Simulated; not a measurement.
**RbS3I (model structure): convergence and level of theory in optics**

How far do the settings move the optical read-outs of RbS3I (model structure)? The structure is a model built here, which may or may not match a known phase. It was built so: All K replaced by Rb and O replaced by S in the R3m structure of KIO3.

Calculated with an electronic-structure code; DFT, PBE, plane-wave PAW, default files, scalar-relativistic, independent-particle optical response without local fields.

**1. The starting structure**

The structure is trigonal, space group R3m (No. 160). The conventional cell has a = 7.755 Å, b = 7.755 Å, c = 9.694 Å, α = 90.00°, β = 90.00°, γ = 120.00°. I has 3 S at 2.19 Å and 7 Rb at 4.73 to 4.79 Å nearest. Rb has 12 S at 3.69 to 4.25 Å and 7 I at 4.73 to 4.79 Å nearest. Nearest to S lie 1 I at 2.19 Å and 4 Rb at 3.69 to 4.25 Å. All K replaced by Rb and O replaced by S in the R3m structure of KIO3. Farther neighbours and most contacts between anions are not listed.

**2. Relaxation**

The structure was built or cut out here, so it is relaxed before any spectrum is computed.

This step: DFT, PBE, plane-wave PAW, default files, scalar-relativistic, relaxation.

The input, input.yaml:

```yaml
crystal:
  lattice:
    - [3.877722, 2.23880384, 3.23131267]
    - [-3.877722, 2.23880384, 3.23131267]
    - [0.0, -4.47760768, 3.23131267]
  atoms:
    - { symbol: I, position: [0.5, 0.5, 0.5] }
    - { symbol: Rb, position: [0.0093, 0.0093, 0.0093] }
    - { symbol: S, position: [0.1072, 0.5442, 0.5442] }
    - { symbol: S, position: [0.5442, 0.5442, 0.1072] }
    - { symbol: S, position: [0.5442, 0.1072, 0.5442] }
kpoints:
  mp_grid: { grid: [4, 4, 4] }
scf:
  occupations: { method: fermi_dirac, width: 0.05 }
hamiltonian:
  xc: pbe
  pseudopotentials: { kind: paw }
output:
  forces: true
  stress: true
relax:
  f_tol: 0.02
  max_steps: 50
  cell: {}
```

Started as:

```
> dft run input.yaml --threads 4 --pin off --max-ram 8192MiB --backend cpu --events-out ev --progress --plain --runs-dir out
```

Numbers of over 12 decimals in the logs are rounded to 6 here.

What it wrote:

```text
Engine: dft, x86_64-unknown-linux-gnu
Pseudopotentials: kind: paw
Pseudopotential: I, paw, valence charge 17, recommended cutoff 420 eV (normal), I.paw
Pseudopotential: Rb, paw, valence charge 9, recommended cutoff 420 eV (normal), Rb.paw
Pseudopotential: S, paw, valence charge 6, recommended cutoff 420 eV (normal), S.paw
Functional definition: PBE
  parameter kappa = 0.804
[...]
cell:  # Å, volume = 171.2034 Å³
    - [3.620273, 2.090166, 3.770849]
    - [-3.620273, 2.090166, 3.770849]
    - [1.2027550452014982e-17, -4.180331, 3.770849]
  atoms:
    - { symbol: I, position: [0.482853, 0.482853, 0.482853] }
    - { symbol: Rb, position: [0.00356954, 0.00356954, 0.00356954] }
    - { symbol: S, position: [0.058938, 0.579770, 0.579770] }
    - { symbol: S, position: [0.579770, 0.579770, 0.058938] }
    - { symbol: S, position: [0.579770, 0.058938, 0.579770] }
[key lines of the parts left out:]
SCF converged after 6 iterations
Free energy (F): -13486.332562 eV
Fermi energy:    3.443747 eV
P = ⅓ Tr σ = -0.0034 GPa (-0.034 kbar)
```

It took 8.8 s on 4 threads of Intel Xeon 6975P-C (Granite Rapids), shared host; peak memory 0.46 GiB.

Relaxation path:

```
step  energy less that of the first step (eV)  largest force component (eV/Å)  pressure (GPa)  volume (Å³)
   1                                   0.0000                          2.6475            5.63       168.32
   2                                  -0.6368                          0.0695           -0.25       172.34
   3                                  -0.6869                          0.0466           -0.19       170.53
   4                                  -0.7682                          0.1337            0.38       164.35
   5                                  -0.7850                          0.1642            0.62       163.31
   6                                  -0.7950                          0.0255            0.13       167.22
   7                                  -0.7960                          0.0170            0.00       168.94
  8*                                  -0.7989                          0.0170            0.04       168.94
   9                                  -0.7997                          0.0137           -0.03       170.78
  10                                  -0.7998                          0.0109            0.00       171.20
 11*                                  -0.7999                          0.0109            0.00       171.20
```

Relaxation steps marked * repeat the geometry before them on a plane-wave basis chosen anew for their cell, so energy and pressure can jump there.

The run keeps the 6 symmetry operations that it works with, so distortions that break them were not tested.

```
     cell as run  before  after   change
           a (Å)   5.522  5.630   +2.0 %
           b (Å)   5.522  5.630   +2.0 %
           c (Å)   5.522  5.630   +2.0 %
           α (°)   89.22  80.04  -10.3 %
           β (°)   89.22  80.04  -10.3 %
           γ (°)   89.22  80.04  -10.3 %
volume (Å³/atom)   33.66  34.24   +1.7 %
```

The atoms that moved most (Å, as changes of fractional coordinates times the final cell):

```
atom      dx      dy      dz  length
  S4   0.000   0.350   0.086   0.361
  S3  -0.303  -0.175   0.086   0.361
  S5   0.303  -0.175   0.086   0.361
  I1   0.000   0.000  -0.194   0.194
 Rb2   0.000   0.000  -0.065   0.065
```

The relaxed structure:

```xyz
5
Lattice="3.6203 2.0902 3.7708 -3.6203 2.0902 3.7708 0.0000 -4.1803 3.7708" Properties=species:S:1:pos:R:3 pbc="T T T"
I     0.0000    0.0000    5.4623
Rb    0.0000    0.0000    0.0404
S    -1.8856   -1.0886    4.5947
S     0.0000    2.1773    4.5947
S     1.8856   -1.0886    4.5947
```

The relaxation ends with a largest force component of 0.011 eV/Å and a pressure of 0.00 GPa.

**3. Spectrum**

The spectrum is a sum over vertical transitions between filled and empty bands at the fixed density, so many empty bands are needed.

This step: DFT, PBE, plane-wave PAW, default files, scalar-relativistic, independent-particle optical response without local fields.

The input, input.yaml:

```yaml
crystal:
  lattice:
    - [3.6202729712, 2.0901655745, 3.7708490357]
    - [-3.6202729712, 2.0901655745, 3.7708490357]
    - [0.0, -4.1803311489, 3.7708490357]
  atoms:
    - { symbol: I, position: [0.4828534355, 0.4828534355, 0.4828534355] }
    - { symbol: Rb, position: [0.0035695413, 0.0035695413, 0.0035695413] }
    - { symbol: S, position: [0.058937576, 0.5797697236, 0.5797697236] }
    - { symbol: S, position: [0.5797697236, 0.5797697236, 0.058937576] }
    - { symbol: S, position: [0.5797697236, 0.058937576, 0.5797697236] }
kpoints:
  mp_grid: { grid: [4, 4, 4] }
scf:
  occupations: { method: fixed }
hamiltonian:
  xc: pbe
  pseudopotentials: { kind: paw }
output:
  optics:
    e_range: [0, 22]
    de: 0.05
    sigma: 0.15
    nscf_kmesh: { grid: [6, 6, 6] }
    bands: { spectra_wanted_up_to: 22 }
```

What it wrote:

```text
[...]
Crystal: 5 atoms, lattice volume = 171.203 Å³
Basis set: ecut = 420 eV, 3373 PW (Γ)
Bands: 27, of which v1, the nominal top of the filled ones, is band 22 counted from 1 (21 counted from 0)
[...]
k-points: 13 of 64 (time reversal used)
[...]
SCF 1 converged in 11 iterations: F = -13486.332702 eV  dr2 = 1.02e-12
[...]
SCF converged after 11 iterations
Free energy (F): -13486.332702 eV
[...]
Fermi energy:    3.214044 eV
[...]
(head of the table of spectra)
# eps_inf(xx yy zz) = 10.410619 10.410619 4.988100
# eps_inf_bands = all
# eps_inf_summed_bands(xx yy zz) = 10.399986 10.399986 4.976661
# eps_inf_completed(xx yy zz) = 10.410619 10.410619 4.988100
# k_sum = mesh_cells
# eps2_relative_error = 0.0012
# eps_inf_relative_error = 0.0037
# f_sum_n_eff(xx yy zz) = 37.995724 37.995724 37.700824 of n_electrons = 44.000000
# f_sum_n_eff_momentum_only(xx yy zz) = 36.675168 36.675168 36.367805
# n_bands = 101
# n_bands_set_by = photon_energy
# valid_up_to_ev = 28.703151
# evaluated_top_ev = 78.600000
# all_electron_strengths = true
# band_completion = completed
# lanczos_steps = 6
# wanted_up_to_ev = 22.000000
# change_inside_cells = 0.0001 (estimated)
```

It took 29 s on 4 threads; peak memory 1.7 GiB; 1.9 min of CPU time.

This step gave:

| Quantity | Value |
| --- | --- |
| electronic dielectric constant ε∞, mean over x, y and z (by symmetry where fewer were run) | 8.603 |
| absorption onset, first axis (α over 10⁴ cm⁻¹, or the direct gap if that lies higher) | 0.6615 eV |
| main peak of Im epsilon, first axis | 2.521 eV |
| photocurrent from vertical transitions in a film 500 nm thick on a perfect mirror (two passes), AM1.5G, no front reflection, all carriers collected | 61.57 mA/cm² |
| least direct gap on the mesh | 0.4342 eV |
| bands summed | 101 |
| spectra valid up to | 28.70 eV |
| program's estimate of the k-sum error in Im epsilon | 0.12 % |
| electrons in the f-sum | 38.00 |

The Im ε by photon energy; read off at these points:

```
photon energy (eV)  E ∥ x or y  E ∥ z
               0.0           0      0
               1.0        3.54  0.311
               2.0        9.64   2.47
               2.5        10.8   3.37
               2.6        10.6   3.34
               3.0        7.62   2.27
               4.0        2.93  0.849
               5.0       0.643  0.607
               6.0        3.79   3.63
               7.0        8.45   6.71
               7.2        7.63   7.07
               8.0        4.05   3.70
               9.0        2.68   2.13
              10.0        1.80   2.40
              11.0        1.10   2.55
              12.0        1.25   2.12
              13.0       0.917   1.67
              14.0       0.677   1.19
              15.0       0.626   1.05
              16.0        1.01  0.845
              17.0        1.05   0.77
              18.0       0.969   1.23
              19.0       0.752  0.757
              20.0       0.406  0.572
              21.0       0.352  0.298
              22.0       0.257  0.315
```

The most distinct maxima of the Im ε (E ∥ x or y) lie at 2.50 and 7.05 eV, the highest at 2.5 eV. 

**4. Sum at the mesh points, 6×6×6**

How good is the plain sum over mesh points?

input.yaml, as its differences from that of step 3:

```diff
@@ -24,2 +24,3 @@
     nscf_kmesh: { grid: [6, 6, 6] }
+    kdotp_interpolation: "off"
     bands: { spectra_wanted_up_to: 22 }
```

What it wrote:

```text
[...]
Crystal: 5 atoms, lattice volume = 171.203 Å³
Basis set: ecut = 420 eV, 3373 PW (Γ)
Bands: 27, of which v1, the nominal top of the filled ones, is band 22 counted from 1 (21 counted from 0)
[...]
k-points: 13 of 64 (time reversal used)
[...]
SCF 1 converged in 11 iterations: F = -13486.332702 eV  dr2 = 1.02e-12
[...]
SCF converged after 11 iterations
Free energy (F): -13486.332702 eV
[...]
Fermi energy:    3.214044 eV
[...]
(head of the table of spectra)
# eps_inf(xx yy zz) = 10.806949 10.806949 5.038345
# eps_inf_bands = all
# eps_inf_summed_bands(xx yy zz) = 10.796316 10.796316 5.026905
# eps_inf_completed(xx yy zz) = 10.806949 10.806949 5.038345
# k_sum = mesh_points (output.optics.kdotp_interpolation: off)
# eps_inf_relative_error = 0.0497
# f_sum_n_eff(xx yy zz) = 38.012941 38.012941 37.706504 of n_electrons = 44.000000
# f_sum_n_eff_momentum_only(xx yy zz) = 36.707059 36.707059 36.377025
# n_bands = 101
# n_bands_set_by = photon_energy
# valid_up_to_ev = 28.703151
# evaluated_top_ev = 78.200000
# all_electron_strengths = true
# band_completion = completed
# lanczos_steps = 6
# wanted_up_to_ev = 22.000000
```

Elapsed: 12 s, on 4 threads; peak memory 0.84 GiB.

This step gave:

```
electronic dielectric constant ε∞, mean over x, y and z (by symmetry where fewer were run) : 8.884
electrons in the f-sum                                                                     : 38.01
```

The sum runs over mesh points 0.19 Å⁻¹ apart with no interpolation, so peaks are partly noise of the mesh and static values carry its error.

The Im ε, E ∥ x or y has structure finer than the step of the table below, so its rows give means over 1 eV, whole bins alone (the curve runs from 0 to 22 eV). Peaks (eV: height): base run 2.5: 10.8, 7.0: 8.50; sum at the mesh points, 6×6×6 1.3: 8.03, 1.8: 10.3, 2.4: 10.9, 6.9: 8.56.

The runs together, line E ∥ x or y. Im ε, E ∥ x or y against photon energy; means over each step:

```
photon energy (eV)  base run  sum at the mesh points, 6×6×6
                 1      3.50                           3.94
                 2      9.11                           9.16
                 3      7.88                           7.79
                 4      3.02                           3.02
                 5     0.972                          0.960
                 6      3.67                           3.64
                 7      7.10                           7.12
                 8      4.21                           4.22
                 9      2.66                           2.65
                10      1.69                           1.71
                11      1.22                           1.21
                12      1.26                           1.27
                13     0.972                          0.963
                14     0.671                          0.665
                15     0.599                          0.608
                16     0.961                          0.960
                17      1.04                           1.03
                18      1.01                           1.02
                19     0.771                          0.774
                20     0.420                          0.421
                21     0.339                          0.335
```

ε∞ goes from 8.60 to 8.88 and the least direct gap stays at 0.434 eV, in 43 % of the base run's time.

**5. Norm-conserving files**

Norm-conserving potentials need a higher cutoff and treat the core region otherwise than PAW, so they check the potentials.

This step: DFT, PBE, plane waves, norm-conserving files, scalar-relativistic, independent-particle optical response without local fields.

input.yaml, as its differences from that of step 4:

```diff
@@ -17,3 +17,3 @@
   xc: pbe
-  pseudopotentials: { kind: paw }
+  pseudopotentials: { kind: nc }
 output:
@@ -24,3 +24,2 @@
     nscf_kmesh: { grid: [6, 6, 6] }
-    kdotp_interpolation: "off"
     bands: { spectra_wanted_up_to: 22 }
```

What it wrote:

```text
[...]
Crystal: 5 atoms, lattice volume = 171.203 Å³
Basis set: ecut = 952.398519 eV, 11479 PW (Γ)
Bands: 22, of which v1, the nominal top of the filled ones, is band 17 counted from 1 (16 counted from 0)
[...]
k-points: 13 of 64 (time reversal used)
[...]
SCF 1 converged in 8 iterations: F = -1984.672897 eV  dr2 = 6.13e-8
[...]
SCF converged after 8 iterations
Free energy (F): -1984.672897 eV
[...]
Fermi energy:    2.771729 eV
[...]
(head of the table of spectra)
# eps_inf(xx yy zz) = 10.532479 10.532479 5.004282
# eps_inf_bands = all
# eps_inf_summed_bands(xx yy zz) = 10.526995 10.526995 4.998313
# eps_inf_completed(xx yy zz) = 10.532479 10.532479 5.004282
# k_sum = mesh_cells
# eps2_relative_error = 0.0012
# eps_inf_relative_error = 0.0037
# f_sum_n_eff(xx yy zz) = 30.880705 30.880705 30.641340 of n_electrons = 34.000000
# f_sum_n_eff_momentum_only(xx yy zz) = 33.913234 33.913234 33.877183
# n_bands = 94
# n_bands_set_by = photon_energy
# valid_up_to_ev = 28.134205
# evaluated_top_ev = 56.050000
# band_completion = completed
# lanczos_steps = 9
# wanted_up_to_ev = 22.000000
# change_inside_cells = 0.0001 (estimated)
```

Run time: 53 s. Hardware: 4 threads; peak memory 2.5 GiB.

Read-outs, printed or worked out from the files:

- electronic dielectric constant ε∞, mean over x, y and z (by symmetry where fewer were run): 8.690
- absorption onset, first axis (α over 10⁴ cm⁻¹, or the direct gap if that lies higher): 0.6489 eV
- main peak of Im epsilon, first axis: 2.506 eV
- photocurrent from vertical transitions in a film 500 nm thick on a perfect mirror (two passes), AM1.5G, no front reflection, all carriers collected: 62.01 mA/cm²
- least direct gap on the mesh: 0.4189 eV
- bands summed: 94
- spectra valid up to: 28.13 eV
- electrons in the f-sum: 30.88

The runs together, line E ∥ x or y. Im ε, E ∥ x or y against photon energy; read off at these points:

```
photon energy (eV)  base run  norm-conserving files
               0.0         0                      0
               0.5     0.128                  0.165
               1.0      3.54                   3.67
               1.5      6.75                   6.89
               2.0      9.64                   9.72
               2.5      10.8                   10.8
               3.0      7.62                   7.59
               3.5      4.59                   4.57
               4.0      2.93                   2.92
               4.5      1.28                   1.23
               5.0     0.643                  0.631
               5.5      1.91                   1.90
               6.0      3.79                   3.79
               6.5      5.58                   5.61
               7.0      8.45                   8.45
               7.5      5.44                   5.43
               8.0      4.05                   4.07
               8.5      3.73                   3.75
               9.0      2.68                   2.70
               9.5      1.75                   1.76
              10.0      1.80                   1.81
              10.5      1.50                   1.51
              11.0      1.10                   1.10
              11.5      1.17                   1.18
              12.0      1.25                   1.28
              12.5      1.26                   1.30
              13.0     0.917                  0.942
              13.5     0.793                  0.817
              14.0     0.677                  0.697
              14.5     0.600                  0.619
              15.0     0.626                  0.640
              15.5     0.642                  0.653
              16.0      1.01                   1.03
              16.5      1.18                   1.20
              17.0      1.05                   1.06
              17.5      1.18                   1.20
              18.0     0.969                  0.990
              18.5     0.890                  0.913
              19.0     0.752                  0.774
              19.5     0.583                  0.599
              20.0     0.406                  0.417
              20.5     0.384                  0.394
              21.0     0.352                  0.363
              21.5     0.284                  0.294
              22.0     0.257                  0.266
```

ε∞ goes from 8.60 to 8.69, the least direct gap goes from 0.434 to 0.419 eV, the onset goes from 0.661 to 0.649 eV and the main peak goes from 2.52 to 2.51 eV, at 1.8 times the base run's time.

(Part 1 of 2 ends here.)

[Logs are printed without paths, hosts, clocks, repeated set-up lines and the standing remarks that a program may print on its own settings, such as how far it seeks lower states.]

[Hosts, paths, dates, database ids (printed as entryN), source tags and the programs' standing remarks are cut or masked in the printed files.]
